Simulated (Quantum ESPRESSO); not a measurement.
## TlBr (Pm-3m): phonons by level of theory

How much do the vibrations of TlBr (Pm-3m) move from one level of theory to another?

Program: Quantum ESPRESSO 7.5. Level of theory: DFT LDA, scalar-relativistic, plane waves, PseudoDojo norm-conserving pseudopotentials. Results are calculated unless marked as measured.

### Step 1. Starting point

Symmetry: Pm-3m, No. 221, cubic system. The conventional cell has a = 3.980 Å, b = 3.980 Å, c = 3.980 Å, α = 90.00°, β = 90.00°, γ = 90.00°. Nearest to Tl lie 8 Br at 3.45 Å. Br has 8 Tl at 3.45 Å nearest. Farther neighbours and most contacts between anions are not listed.

### Step 2. A probe with smearing

Before anything dear is run, a loose run with smearing shows whether this is a metal and how far the cell is from rest.

probe.in

```
 &control
    calculation='scf',
    prefix='x',
    outdir='./tmp',
    pseudo_dir='./pseudo',
    tprnfor=.true.,
    tstress=.true.,
    verbosity='high',
 /
 &system
    ibrav=0,
    nat=2,
    ntyp=2,
    ecutwfc=62.0,
    occupations='smearing',
    smearing='gaussian',
    degauss=0.01,
 /
 &electrons
    conv_thr=1.0d-07,
    mixing_beta=0.7,
    electron_maxstep=100,
 /
ATOMIC_SPECIES
 Tl    204.3800  Tl.upf
 Br     79.9040  Br.upf
CELL_PARAMETERS angstrom
     3.980000000    0.000000000    0.000000000
     0.000000000    3.980000000    0.000000000
     0.000000000    0.000000000    3.980000000
ATOMIC_POSITIONS crystal
 Tl     0.000000000   0.000000000   0.000000000
 Br     0.500000000   0.500000000   0.500000000
K_POINTS automatic
 4 4 4 0 0 0
```

Run with:

```bash
OMP_NUM_THREADS=1 mpirun -n 4 pw.x -nk 4 -in probe.in > probe.out
```

Log:

```text
[banners, grids, parts of the stress and lines that vanish by symmetry left out]
Program PWSCF v.7.5
     Message from routine setup:
     using ibrav=0 with symmetry is DISCOURAGED, use correct ibrav instead
[...]
kinetic-energy cutoff     =      62.0000  Ry
     charge density cutoff     =     248.0000  Ry
     scf convergence threshold =      1.0E-07
[...]
Exchange-correlation= SLA  PW   NOGX NOGC
                           (   1   4   0   0   0   0   0)
[...]
48 Sym. Ops., with inversion, found
[...]
(     0          1          0      )
                  (     0          0          1      )
[...]
(  0.0000000  1.0000000  0.0000000 )
                  (  0.0000000  0.0000000  1.0000000 )
[...]
(     0         -1          0      )
                  (     0          0          1      )
[...]
(  0.0000000 -1.0000000  0.0000000 )
[...]
(     0          0          1      )
                  (     1          0          0      )
[...]
( -1.0000000  0.0000000  0.0000000 )
                  (  0.0000000  1.0000000  0.0000000 )
[...]
number of k points=    10  Gaussian smearing, width (Ry)=  0.0100
[...]
End of self-consistent calculation
[...]
the Fermi energy is     5.7768 ev
!    total energy              =    -153.02000221 Ry
[...]
convergence has been achieved in   7 iterations
[...]
atom    1 type  1   force =     0.00000000    0.00000000    0.00000000
     atom    2 type  2   force =     0.00000000    0.00000000    0.00000000
[...]
Total force =     0.000000     Total SCF correction =     0.000000
[...]
total   stress  (Ry/bohr**3)                   (kbar)     P=      -26.43
[...]
XML data file, charge density, pseudopotentials, collected wavefunctions

   JOB DONE.
```

Elapsed: 3.7 s, on 4 MPI ranks of Intel Xeon at 2.70GHz, shared host; 13 s of CPU time.

Read from the output:

| Property | Result |
| --- | --- |
| volume per atom | 31.52 Å³ |
| pressure | -2.643 GPa |
| gap on the k-mesh | 1.665 eV |

A gap of 1.7 eV opens on this mesh, so the crystal is taken as an insulator; the start stands at -2.6 GPa.

### Step 3. Relaxation

The relaxation runs at a cutoff a fifth above that of the response, since stress converges more slowly with the basis than frequencies do. Forces and stress are brought to rest with tight thresholds.

relax.in

```
 &control
    calculation='vc-relax',
    prefix='x',
    outdir='./tmp',
    pseudo_dir='./pseudo',
    tprnfor=.true.,
    tstress=.true.,
    forc_conv_thr=2.0d-05,
    etot_conv_thr=1.0d-07,
    nstep=40,
 /
 &system
    ibrav=0,
    nat=2,
    ntyp=2,
    ecutwfc=74,
    occupations='fixed',
    nbnd=12,
 /
 &electrons
    conv_thr=1.0d-11,
    mixing_beta=0.7,
    electron_maxstep=100,
 /
 &ions
 /
 &cell
    press_conv_thr=0.2,
 /
ATOMIC_SPECIES
 Tl    204.3800  Tl.upf
 Br     79.9040  Br.upf
CELL_PARAMETERS angstrom
     3.980000000    0.000000000    0.000000000
     0.000000000    3.980000000    0.000000000
     0.000000000    0.000000000    3.980000000
ATOMIC_POSITIONS crystal
 Tl     0.000000000   0.000000000   0.000000000
 Br     0.500000000   0.500000000   0.500000000
K_POINTS automatic
 6 6 6 0 0 0
```

Run with:

```bash
OMP_NUM_THREADS=1 mpirun -n 4 pw.x -nk 4 -in relax.in > relax.out
```

Log:

```text
[banners, grids, parts of the stress and lines that vanish by symmetry left out]
[banner, memory and clock lines left out]
Program PWSCF v.7.5

[...]
kinetic-energy cutoff     =      74.0000  Ry
     charge density cutoff     =     296.0000  Ry
     scf convergence threshold =      1.0E-11
[...]
energy convergence thresh.=      1.0E-07
     force convergence thresh. =      2.0E-05
     press convergence thresh. =      2.0E-01
     Exchange-correlation= SLA  PW   NOGX NOGC
                           (   1   4   0   0   0   0   0)
[...]
48 Sym. Ops., with inversion, found
[...]
number of k points=    20
[...]
End of self-consistent calculation
[...]
highest occupied, lowest unoccupied level (ev):     4.9667    6.6413
!    total energy              =    -153.02104466 Ry
[...]
convergence has been achieved in  11 iterations
[...]
atom    1 type  1   force =     0.00000000    0.00000000    0.00000000
     atom    2 type  2   force =     0.00000000    0.00000000    0.00000000
     Total force =     0.000000     Total SCF correction =     0.000000
[...]
total   stress  (Ry/bohr**3)                   (kbar)     P=      -27.64
[...]
number of bfgs steps    =   0
[...]
CELL_PARAMETERS (angstrom)
[...]
ATOMIC_POSITIONS (crystal)
Tl               0.0000000000        0.0000000000        0.0000000000
Br               0.5000000000        0.5000000000        0.5000000000
[...]
New effective cutoffs (rho, wfc):  298.71   74.70
[...]
End of self-consistent calculation
[...]
highest occupied, lowest unoccupied level (ev):     5.1623    6.8004
!    total energy              =    -153.02211173 Ry
[...]
convergence has been achieved in   8 iterations
[...]
atom    1 type  1   force =     0.00000000    0.00000000    0.00000000
     atom    2 type  2   force =     0.00000000    0.00000000    0.00000000
     Total force =     0.000000     Total SCF correction =     0.000000
[...]
total   stress  (Ry/bohr**3)                   (kbar)     P=      -24.93
[...]
number of bfgs steps    =   1
[...]
WARNING: bfgs curvature condition failed, Theta= 0.895
[...]
CELL_PARAMETERS (angstrom)
[...]
ATOMIC_POSITIONS (crystal)
Tl               0.0000000000        0.0000000000        0.0000000000
Br               0.5000000000        0.5000000000        0.5000000000
[...]
New effective cutoffs (rho, wfc):  302.99   75.77
[...]
End of self-consistent calculation
[...]
highest occupied, lowest unoccupied level (ev):     5.4646    7.0459
!    total energy              =    -153.02347780 Ry
[...]
convergence has been achieved in   9 iterations
[...]
atom    1 type  1   force =     0.00000000    0.00000000    0.00000000
     atom    2 type  2   force =     0.00000000    0.00000000    0.00000000
     Total force =     0.000000     Total SCF correction =     0.000000
[...]
total   stress  (Ry/bohr**3)                   (kbar)     P=      -20.39
[...]
number of bfgs steps    =   2
[...]
CELL_PARAMETERS (angstrom)
[...]
ATOMIC_POSITIONS (crystal)
[...]
New effective cutoffs (rho, wfc):  309.57   77.41
[...]
End of self-consistent calculation
[...]
atom    2 type  2   force =     0.00000000    0.00000000    0.00000000
     Total force =     0.000000     Total SCF correction =     0.000000
[...]
total   stress  (Ry/bohr**3)                   (kbar)     P=        2.41
[...]
number of bfgs steps    =   4
[...]
CELL_PARAMETERS (angstrom)
[...]
ATOMIC_POSITIONS (crystal)
[...]
New effective cutoffs (rho, wfc):  317.99   79.52
[...]
highest occupied, lowest unoccupied level (ev):     6.5577    7.9299
!    total energy              =    -153.02564078 Ry
[...]
convergence has been achieved in   9 iterations
[...]
atom    1 type  1   force =     0.00000000    0.00000000    0.00000000
     atom    2 type  2   force =     0.00000000    0.00000000    0.00000000
     Total force =     0.000000     Total SCF correction =     0.000000
[...]
total   stress  (Ry/bohr**3)                   (kbar)     P=       -0.21
[...]
number of bfgs steps    =   5
[...]
CELL_PARAMETERS (angstrom)
[...]
ATOMIC_POSITIONS (crystal)
[...]
New effective cutoffs (rho, wfc):  318.11   79.55
[...]
highest occupied, lowest unoccupied level (ev):     6.5673    7.9376
!    total energy              =    -153.02564094 Ry
[...]
convergence has been achieved in   7 iterations
[...]
atom    1 type  1   force =     0.00000000    0.00000000    0.00000000
     atom    2 type  2   force =     0.00000000    0.00000000    0.00000000
     Total force =     0.000000     Total SCF correction =     0.000000
[...]
total   stress  (Ry/bohr**3)                   (kbar)     P=       -0.00
[...]
number of bfgs steps    =   6
[...]
small trust_radius: resetting bfgs history
[...]
CELL_PARAMETERS (angstrom)
[...]
ATOMIC_POSITIONS (crystal)
[...]
New effective cutoffs (rho, wfc):  318.12   79.55
[...]
End of self-consistent calculation
[...]
highest occupied, lowest unoccupied level (ev):     6.5673    7.9376
!    total energy              =    -153.02564094 Ry
[...]
convergence has been achieved in   3 iterations
[...]
atom    1 type  1   force =     0.00000000    0.00000000    0.00000000
     atom    2 type  2   force =     0.00000000    0.00000000    0.00000000
     Total force =     0.000000     Total SCF correction =     0.000000
[...]
total   stress  (Ry/bohr**3)                   (kbar)     P=       -0.00
[...]
bfgs converged in   8 scf cycles and   7 bfgs steps
[...]
End of BFGS Geometry Optimization
     Final enthalpy           =    -153.0256409418 Ry
     File ./tmp/x.bfgs deleted, as requested
[...]
CELL_PARAMETERS (angstrom)
[...]
ATOMIC_POSITIONS (crystal)
Tl               0.0000000000        0.0000000000        0.0000000000
Br               0.5000000000        0.5000000000        0.5000000000
[...]
Final scf calculation at the relaxed structure.
[...]
kinetic-energy cutoff     =      74.0000  Ry
     charge density cutoff     =     296.0000  Ry
     scf convergence threshold =      1.0E-13
[...]
press convergence thresh. =      2.0E-01
     Exchange-correlation= SLA  PW   NOGX NOGC
                           (   1   4   0   0   0   0   0)
[...]
48 Sym. Ops., with inversion, found
[...]
number of k points=    20
[...]
c_bands:  1 eigenvalues not converged
     c_bands:  1 eigenvalues not converged
[...]
End of self-consistent calculation
[...]
highest occupied, lowest unoccupied level (ev):     6.5673    7.9376
!    total energy              =    -153.02563737 Ry
[...]
convergence has been achieved in  12 iterations
[...]
atom    1 type  1   force =     0.00000000    0.00000000    0.00000000
     atom    2 type  2   force =     0.00000000    0.00000000    0.00000000
     Total force =     0.000000     Total SCF correction =     0.000000
[...]
total   stress  (Ry/bohr**3)                   (kbar)     P=        0.01
[...]
XML data file, charge density, pseudopotentials, collected wavefunctions
```

Run time: 52 s. Hardware: 4 MPI ranks; 3.4 min of CPU time.

Step by step:

| step | energy less that of the first step (eV) | largest force (eV/Å) | pressure (GPa) | volume (Å³) |
| --- | --- | --- | --- | --- |
| 1 | 0.0000 | 0.0000 | -2.76 | 63.04 |
| 2 | -0.0145 | 0.0000 | -2.49 | 62.16 |
| 3 | -0.0331 | 0.0000 | -2.04 | 60.85 |
| 4 | -0.0530 | 0.0000 | -1.24 | 58.92 |
| 5 | -0.0622 | 0.0000 | 0.24 | 56.16 |
| 6 | -0.0625 | 0.0000 | -0.02 | 56.60 |
| 7 | -0.0625 | 0.0000 | 0.00 | 56.56 |
| 8 | -0.0625 | 0.0000 | 0.00 | 56.56 |
| 9 | -0.0625 | 0.0000 | 0.00 | 56.56 |

| conventional cell, symmetrised | before | after | change |
| --- | --- | --- | --- |
| a (Å) | 3.980 | 3.839 | -3.6 % |
| b (Å) | 3.980 | 3.839 | -3.6 % |
| c (Å) | 3.980 | 3.839 | -3.6 % |
| volume (Å³/atom) | 31.52 | 28.28 | -10.3 % |

The relaxed structure:

```xyz
2
Lattice="3.8386 0.0000 0.0000 0.0000 3.8386 0.0000 0.0000 0.0000 3.8386" Properties=species:S:1:pos:R:3 pbc="T T T"
Tl    0.0000    0.0000    0.0000
Br    1.9193    1.9193    1.9193
```

The last row of the table of steps is pw.x's closing run on a basis chosen anew for the final cell, so its energy can jump.

Numbers from this step:

* volume per atom: 28.28 Å³
* pressure: 0.001 GPa
* gap on the k-mesh: 1.370 eV

The volume changes by -10.3 % from the cell with which this run began.

### Step 4. Self-consistent run for the response

Perturbation theory inherits every error of the wavefunctions, so the threshold is set near the limit of the arithmetic. With a gap, occupations are fixed, which also allows the response to an electric field.

scf.in

```
 &control
    calculation='scf',
    prefix='x',
    outdir='./tmp',
    pseudo_dir='./pseudo',
    tprnfor=.true.,
    tstress=.true.,
 /
 &system
    ibrav=0,
    nat=2,
    ntyp=2,
    ecutwfc=62.0,
    occupations='fixed',
    nbnd=12,
 /
 &electrons
    conv_thr=1.0d-12,
    mixing_beta=0.7,
    electron_maxstep=100,
 /
ATOMIC_SPECIES
 Tl    204.3800  Tl.upf
 Br     79.9040  Br.upf
CELL_PARAMETERS angstrom
     3.838590001    0.000000000    0.000000000
     0.000000000    3.838590001    0.000000000
     0.000000000    0.000000000    3.838590001
ATOMIC_POSITIONS crystal
 Tl     0.000000000   0.000000000   0.000000000
 Br     0.500000000   0.500000000   0.500000000
K_POINTS automatic
 6 6 6 0 0 0
```

Run with:

```bash
OMP_NUM_THREADS=1 mpirun -n 4 pw.x -nk 4 -in scf.in > scf.out
```

Log:

```text
[banners, grids, parts of the stress and lines that vanish by symmetry left out]
[banner, memory and clock lines left out]
Program PWSCF v.7.5

[...]
kinetic-energy cutoff     =      62.0000  Ry
     charge density cutoff     =     248.0000  Ry
     scf convergence threshold =      1.0E-12
[...]
Exchange-correlation= SLA  PW   NOGX NOGC
                           (   1   4   0   0   0   0   0)
[...]
48 Sym. Ops., with inversion, found
[...]
number of k points=    20
[...]
End of self-consistent calculation
[...]
highest occupied, lowest unoccupied level (ev):     6.5674    7.9376
!    total energy              =    -153.02559361 Ry
[...]
convergence has been achieved in  11 iterations
[...]
atom    1 type  1   force =     0.00000000    0.00000000    0.00000000
     atom    2 type  2   force =     0.00000000    0.00000000    0.00000000
     Total force =     0.000000     Total SCF correction =     0.000000
[...]
total   stress  (Ry/bohr**3)                   (kbar)     P=       -0.16
[...]
XML data file, charge density, pseudopotentials, collected wavefunctions
```

Elapsed: 5.9 s, on 4 MPI ranks.

Read from the output:

- pressure: -0.016 GPa

The cell stands at -0.016 GPa, close enough for phonons.

(Continued in part 2 of 4.)

[Host names and launcher messages were left out of these logs when they were recorded.]

[Logs are printed without paths, hosts, clocks, repeated set-up lines and the standing remarks that a program may print on its own settings, such as how far it seeks lower states.]

[Hosts, paths, dates, database ids (printed as entryN), source tags and the programs' standing remarks are cut or masked in the printed files.]
